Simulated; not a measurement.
# Pnnm (COD entry) AlH3, size series (48 atoms): cheaper and dearer calculations compared

Aim: see how far forces, energy, pressure and gap of Pnnm (COD entry) AlH3, size series (48 atoms) move when the settings change, and what each change costs. A setting counts as converged where the r.m.s. difference of forces stays under 1 % of the r.m.s. force.

Program: an electronic-structure code. Level of theory: Kohn-Sham DFT, PBE, PAW (set soft_2), plane waves. Results are calculated unless marked as measured.

Report form: the programs' logs are mostly left out.

### Step 1. Set-up

The cell holds 48 atoms: 12 Al and 36 H. Cell: a = 10.761 Å, b = 7.356 Å, c = 5.775 Å, α = 90.0°, β = 90.0°, γ = 90.0°. It derives from AlH3 (Pnnm, COD entry), repeated 2×1×1. Pnnm (COD entry) AlH3 (cell 5.381, 7.356, 5.775, 90, 90, 90), 2 x 1 x 1 conventional cells; ideal positions.

What the set-up can't give: The cell is under 6 Å thick along one periodic direction, so every atom has periodic images of itself close by, which move with it.

### Step 2. Plane-wave single point

This run is the reference for what follows, at a cutoff of 420 eV.

The input, input.yaml:

```yaml
crystal:
  lattice:
    - [10.7612, 0.0, 0.0]
    - [0.0, 7.3555, 0.0]
    - [0.0, 0.0, 5.7751]
  atoms:
    - { symbol: Al, position: [0.0, 0.0, 0.5] }
    - { symbol: Al, position: [0.25, 0.5, 0.0] }
    - { symbol: Al, position: [0.39371, 0.08486, 0.0] }
    - { symbol: Al, position: [0.10629, 0.91514, 0.0] }
    - { symbol: Al, position: [0.35629, 0.58486, 0.5] }
    - { symbol: Al, position: [0.14371, 0.41514, 0.5] }
    - { symbol: H, position: [0.0, 0.5, 0.5] }
    - { symbol: H, position: [0.25, 0.0, 0.0] }
[... 36 atom lines left out ...]
    - { symbol: H, position: [0.8125, 0.2775, 0.0] }
    - { symbol: H, position: [0.6875, 0.7225, 0.0] }
    - { symbol: H, position: [0.9375, 0.7775, 0.5] }
    - { symbol: H, position: [0.5625, 0.2225, 0.5] }
kpoints:
  mp_grid: { grid: [1, 1, 2] }
hamiltonian:
  xc: pbe
scf:
  occupations: { method: fermi_dirac, width: 0.025 }
output:
  forces: true
  stress: true
  populations: true
  dos:
    method: { smearing: { sigma: 0.08 } }
    de: 0.1
    projected: { site_lists: { Al: [Al], H: [H] } }
  eigenvalues: true
  write_density: true
  write_potential: true
  volumetric_format: npy
```

The run is started by

```bash
dft run input.yaml --threads 4 --pin off --max-ram 8192MiB --backend cpu --events-out ev --progress --plain --runs-dir out
```

Elapsed: 2 s, on 4 threads of Arm Neoverse V1, shared host; peak memory 0.67 GiB.

The run gave:

```yaml
free_energy: -7019.0356 eV
free_energy_per_atom: -146.2299 eV/atom
scf_cycles: 6
pressure: 0.2573 GPa
r_m_s_force_component: 0.3672 eV/Å
longest_force: 0.7941 eV/Å
fermi_energy: 2.403 eV
spacing_of_highest_filled_and_lowest_empty_level: 3.243 eV
spilling_of_the_projection: 0.01229
```

The r.m.s. force component of 0.37 eV/Å and the pressure of 0.26 GPa set the scale for the differences below.

### Step 3. Γ point alone

Dropping to Γ tests how far the cell itself samples the zone.

input.yaml, the sections that differ from step 2:

```yaml
kpoints:
  mp_grid: { grid: [1, 1, 1] }
output:
  forces: true
  stress: true
  populations: intrinsic
  dos:
    method: { smearing: { sigma: 0.15 } }
    de: 0.1
    projected: { site_lists: { Al: [Al], H: [H] } }
  eigenvalues: true
# crystal, hamiltonian, scf: as in step 2
```

It took 1.3 s on 4 threads; peak memory 0.43 GiB; 4.2 s of CPU time.

Forces differ from the reference by 136 meV/Å r.m.s., 37 % of their size, far over a tolerance of 1 %; the energy by -53 meV/atom, the pressure by -0.64 GPa and the gap by +0.14 eV. The setting is coarser than the default on purpose.

### Step 4. Spin polarised

Spin is switched on, but no starting moments are typed.

input.yaml, the sections that differ from step 3:

```yaml
kpoints:
  mp_grid: { grid: [1, 1, 2] }
scf:
  occupations: { method: fermi_dirac, width: 0.025 }
  lower_state_search: "off"
output:
  forces: true
  stress: true
  populations: true
  dos:
    method: { smearing: { sigma: 0.08 } }
    de: 0.1
    projected: { site_lists: { Al: [Al], H: [H] } }
  eigenvalues: true
magnetization:
  spin_polarized: true
# crystal, hamiltonian: as in step 3
```

Elapsed: 2.7 s, on 4 threads; peak memory 0.88 GiB; 9.9 s of CPU time.

The program notes that spin was on with no starting moments and the stability of the SCF solution was not settled.

Keys that differ from the reference: magnetization.spin_polarized = true and scf.lower_state_search = "off".

Forces differ from the reference by 0.034 meV/Å r.m.s., 0.0091 % of their size. The run ended on the unpolarised solution; from a start without moments that doesn't show that none is preferred.

Numbers from this run:

```
free energy                                      : -7019.0356 eV
free energy per atom                             : -146.2299 eV/atom
SCF cycles                                       : 9
pressure                                         : 0.2574 GPa
r.m.s. force component                           : 0.3672 eV/Å
longest force                                    : 0.7942 eV/Å
Fermi energy                                     : 2.403 eV
gap (highest filled to lowest empty level) : 3.243 eV
spilling of the projection                       : 0.01229
```

Length of the force by element:

```
element  coordination  atoms  mean length of the force (eV/Å)  spread  least   most
     Al           all     12                            0.386   0.273      0  0.579
      H           all     36                            0.641   0.232      0  0.794
```

Löwdin charges by element (they lack the spilled electrons, 0.018 e an atom on average):

```
element  coordination  atoms  mean charge (e)  spread   least    most
     Al           all     12            0.717  0.0084   0.711   0.729
      H           all     36           -0.214  0.0334  -0.267  -0.189
```

Density of states as counts of states in windows of 1 eV (from the Fermi level), total and the larger projections:

```
from (eV)  to (eV)  total up  total down  H s  Al p  Al s
      -10       -9       2.7         2.7  2.6   0.9   1.8
       -9       -8       1.8         1.8  1.7   0.9   1.0
       -8       -7       2.9         2.9  2.9   1.3   1.5
       -7       -6       3.3         3.3  3.5   1.5   1.6
       -6       -5       7.4         7.4  7.7   6.2   0.6
       -5       -4       4.5         4.5  5.0   3.6   0.2
       -4       -3       5.4         5.4  7.5   2.9   0.3
       -3       -2       5.6         5.6  8.6   2.1   0.3
       -2       -1       2.0         2.0  3.8   0.1   0.0
       -1        1       0.0         0.0  0.0   0.0   0.0
        1        2       2.0         2.0  0.3   1.2   2.3
        2        3       1.8         1.8  0.7   1.2   1.5
        3        4       8.1         8.1  2.2   5.7   3.6
        4        5       7.6         7.6  1.6   8.9   1.7
```

The curve was stored every 0.100 eV, coarse against its broadening of 0.08 eV, so these counts are rough.

Between -11 and -10 eV lie 1 more states.

The levels nearest the highest filled one (over half full), pooled over k-points and spins:

```
level less the highest filled one (eV)  occupation
                                -0.102           1
                                -0.102           1
                                     0           1
                                     0           1
                                     0           1
                                     0           1
                                  3.24           0
                                  3.24           0
                                  3.40           0
                                  3.40           0
                                  3.40           0
                                  3.40           0
```

### Step 5. Cutoff 350 eV

A lower cutoff means fewer plane waves; the question is what that does to the forces. It goes from 420 to 350 eV.

input.yaml, the sections that differ from step 4:

```yaml
scf:
  occupations: { method: fermi_dirac, width: 0.025 }
output:
  forces: true
  stress: true
  populations: intrinsic
  dos:
    method: { smearing: { sigma: 0.1 } }
    de: 0.1
    projected: { site_lists: { Al: [Al], H: [H] } }
  eigenvalues: true
basis:
  ecutwfc: "350 eV"
# crystal, kpoints, hamiltonian: as in step 4
# magnetization: removed
```

It took 1.6 s on 4 threads; peak memory 0.57 GiB; 5.7 s of CPU time.

The program notes that the cutoff lies under the one recommended for these potentials.

Forces differ from the reference by 1.3 meV/Å r.m.s., 0.36 % of their size, within a tolerance of 1 %; the energy by +6.9 meV/atom.

### Step 6. Accuracy high

The program's preset is set to high. The cutoff stays at 420 eV, so this doesn't test the plane-wave basis.

input.yaml, the sections that differ from step 5:

```yaml
output:
  forces: true
  stress: true
  populations: true
  dos:
    method: { smearing: { sigma: 0.08 } }
    de: 0.1
    projected: { site_lists: { Al: [Al], H: [H] } }
  eigenvalues: true
accuracy: high
# crystal, kpoints, hamiltonian, scf: as in step 5
# basis: removed
```

Elapsed: 2.2 s, on 4 threads; peak memory 0.73 GiB; 8.2 s of CPU time.

Forces differ from the reference by 0.02 meV/Å r.m.s., 0.0054 % of their size, well within a tolerance of 1 %.

### Step 7. Another setting: hamiltonian.xc = "revpbe"

This functional strengthens the gradient correction of exchange, which tends to weaken binding against PBE. Changed here: hamiltonian.xc = "revpbe".

This step: Kohn-Sham DFT, revPBE, PAW (set soft_2), plane waves.

input.yaml, the sections that differ from step 6:

```yaml
hamiltonian:
  xc: revpbe
output:
  forces: true
  stress: true
  populations: true
  dos:
    method: { smearing: { sigma: 0.1 } }
    de: 0.1
    projected: { site_lists: { Al: [Al], H: [H] } }
  eigenvalues: true
# crystal, kpoints, scf: as in step 6
# accuracy: removed
```

Elapsed: 2 s, on 4 threads; peak memory 0.67 GiB; 7.3 s of CPU time.

Forces differ from the reference by 6.0 meV/Å r.m.s., 1.6 % of their size; the pressure by +1.1 GPa and the gap by +0.12 eV.

### Step 8. The ladder side by side

Differences are against the plane-wave reference (Kohn-Sham DFT, PBE, PAW (set soft_2), plane waves), whose r.m.s. force component is 0.367 eV/Å. Energies are set beside the reference only for runs with its functional, potentials and electron count. The program adds a Pulay correction for the finite basis to its stress, so pressure follows the cutoff otherwise than in a code without one. Times are for 4 threads of Arm Neoverse V1, shared host. The reference's time includes grids, which some other runs skip.

```
                      run  Δ force, r.m.s. (meV/Å)  share of r.m.s. force (%)  Δ energy (meV/atom)  Δ pressure (GPa)  Δ gap (eV)  cycles   time  host memory (GiB)
                reference                        -                          -                    -                 -           -       6    2 s               0.67
            Γ point alone                      136                       37.1                -52.5            -0.638       0.140       6  1.3 s               0.43
         spin polarised §                    0.034                     0.0091                    0            1.0e-4           0       9  2.7 s               0.88
            cutoff 350 eV                     1.31                      0.356                 6.86            6.0e-4     -0.0018       6  1.6 s               0.57
            accuracy high                     0.02                     0.0054                    0                 0           0       8  2.2 s               0.73
hamiltonian.xc = "revpbe"                     6.00                       1.63                    -              1.09       0.122       6    2 s               0.67
```

§ No starting moments were typed, so this run doesn't test for magnetism.

### Step 9. What the reference run shows

With the settings judged, the reference run is read for its physics.

Length of the force by element:

```
element  coordination  atoms  mean length of the force (eV/Å)  spread  least   most
     Al           all     12                            0.386   0.273      0  0.579
      H           all     36                            0.641   0.232      0  0.794
```

Löwdin charges by element (they lack the spilled electrons, 0.018 e an atom on average):

```
element  coordination  atoms  mean charge (e)  spread   least    most
     Al           all     12            0.717  0.0084   0.711   0.729
      H           all     36           -0.214  0.0334  -0.267  -0.189
```

States in the cell by windows of 1 eV, zero at the Fermi level; the larger projections on atomic orbitals stand beside the total:

```
from (eV)  to (eV)  total  H s  Al p  Al s
      -11      -10    1.0  0.6   0.0   0.4
      -10       -9    5.4  2.6   0.9   1.8
       -9       -8    3.6  1.7   0.9   1.0
       -8       -7    5.8  2.9   1.3   1.5
       -7       -6    6.6  3.5   1.5   1.6
       -6       -5   14.7  7.7   6.2   0.6
       -5       -4    8.9  5.0   3.6   0.2
       -4       -3   10.8  7.5   2.9   0.3
       -3       -2   11.2  8.6   2.1   0.3
       -2       -1    4.0  3.8   0.1   0.0
       -1        1    0.0  0.0   0.0   0.0
        1        2    4.0  0.3   1.2   2.3
        2        3    3.5  0.7   1.2   1.5
        3        4   16.2  2.2   5.7   3.6
        4        5   15.2  1.6   8.9   1.7
```

The curve was stored every 0.100 eV, coarse against its broadening of 0.08 eV, so these counts are rough.

The levels nearest the highest filled one (over half full), pooled over k-points and spins:

```
level less the highest filled one (eV)  occupation
                                -0.624           2
                                -0.623           2
                                -0.102           2
                                -0.102           2
                                     0           2
                                     0           2
                                  3.24           0
                                  3.40           0
                                  3.40           0
                                  3.44           0
                                  3.78           0
                                  3.78           0
```

Electrostatic potential energy in the ab plane at fractional z = 0.000, with atoms of Al and H within 0.2 Å of it. With pseudopotentials it is smooth inside the atoms' cores, unlike the true potential.

Ten even steps from '0' (-29 eV) to '9' (6 eV), each cell a mean:
```
744644634875567744644634875567
646754789998734646754789998734
744544799999701744544799999701
864446899999866864446899999866
987772489999999987772489999999
999970179999999999970179999999
999996678899999999996678899999
999997544689999999997544689999
999985444478999999985444478999
999984476368999999984476368999
999985465368999999985465368999
999986444579999999986444579999
999998766789999999998766789999
999999986159999999999986159999
999999996038889999999996038889
889999998665568889999998665568
614999999744446614999999744446
503899998646645503899998646645
766778866546645766778866546645
764446501644446764446501644446
```
Columns run along a (10.8 Å; values clipped at the 3rd and 97th percentile), rows up along b (7.4 Å). Atoms in or near the plane, at fractional coordinates: Al at (0.25, 0.50), Al at (0.39, 0.08), Al at (0.11, 0.92), H at (0.25, 0.00), H at (0.05, 0.13), H at (0.45, 0.87), H at (0.31, 0.28), H at (0.19, 0.72), Al at (0.75, 0.50), Al at (0.89, 0.08), Al at (0.61, 0.92), H at (0.75, 0.00), H at (0.55, 0.13), H at (0.95, 0.87) and more.

(Part 1 of 2 ends here.)

[Logs are printed without paths, hosts, clocks, repeated set-up lines and the standing remarks that a program may print on its own settings, such as how far it seeks lower states.]

[Hosts, paths, dates, database ids (printed as entryN), source tags and the programs' standing remarks are cut or masked in the printed files.]
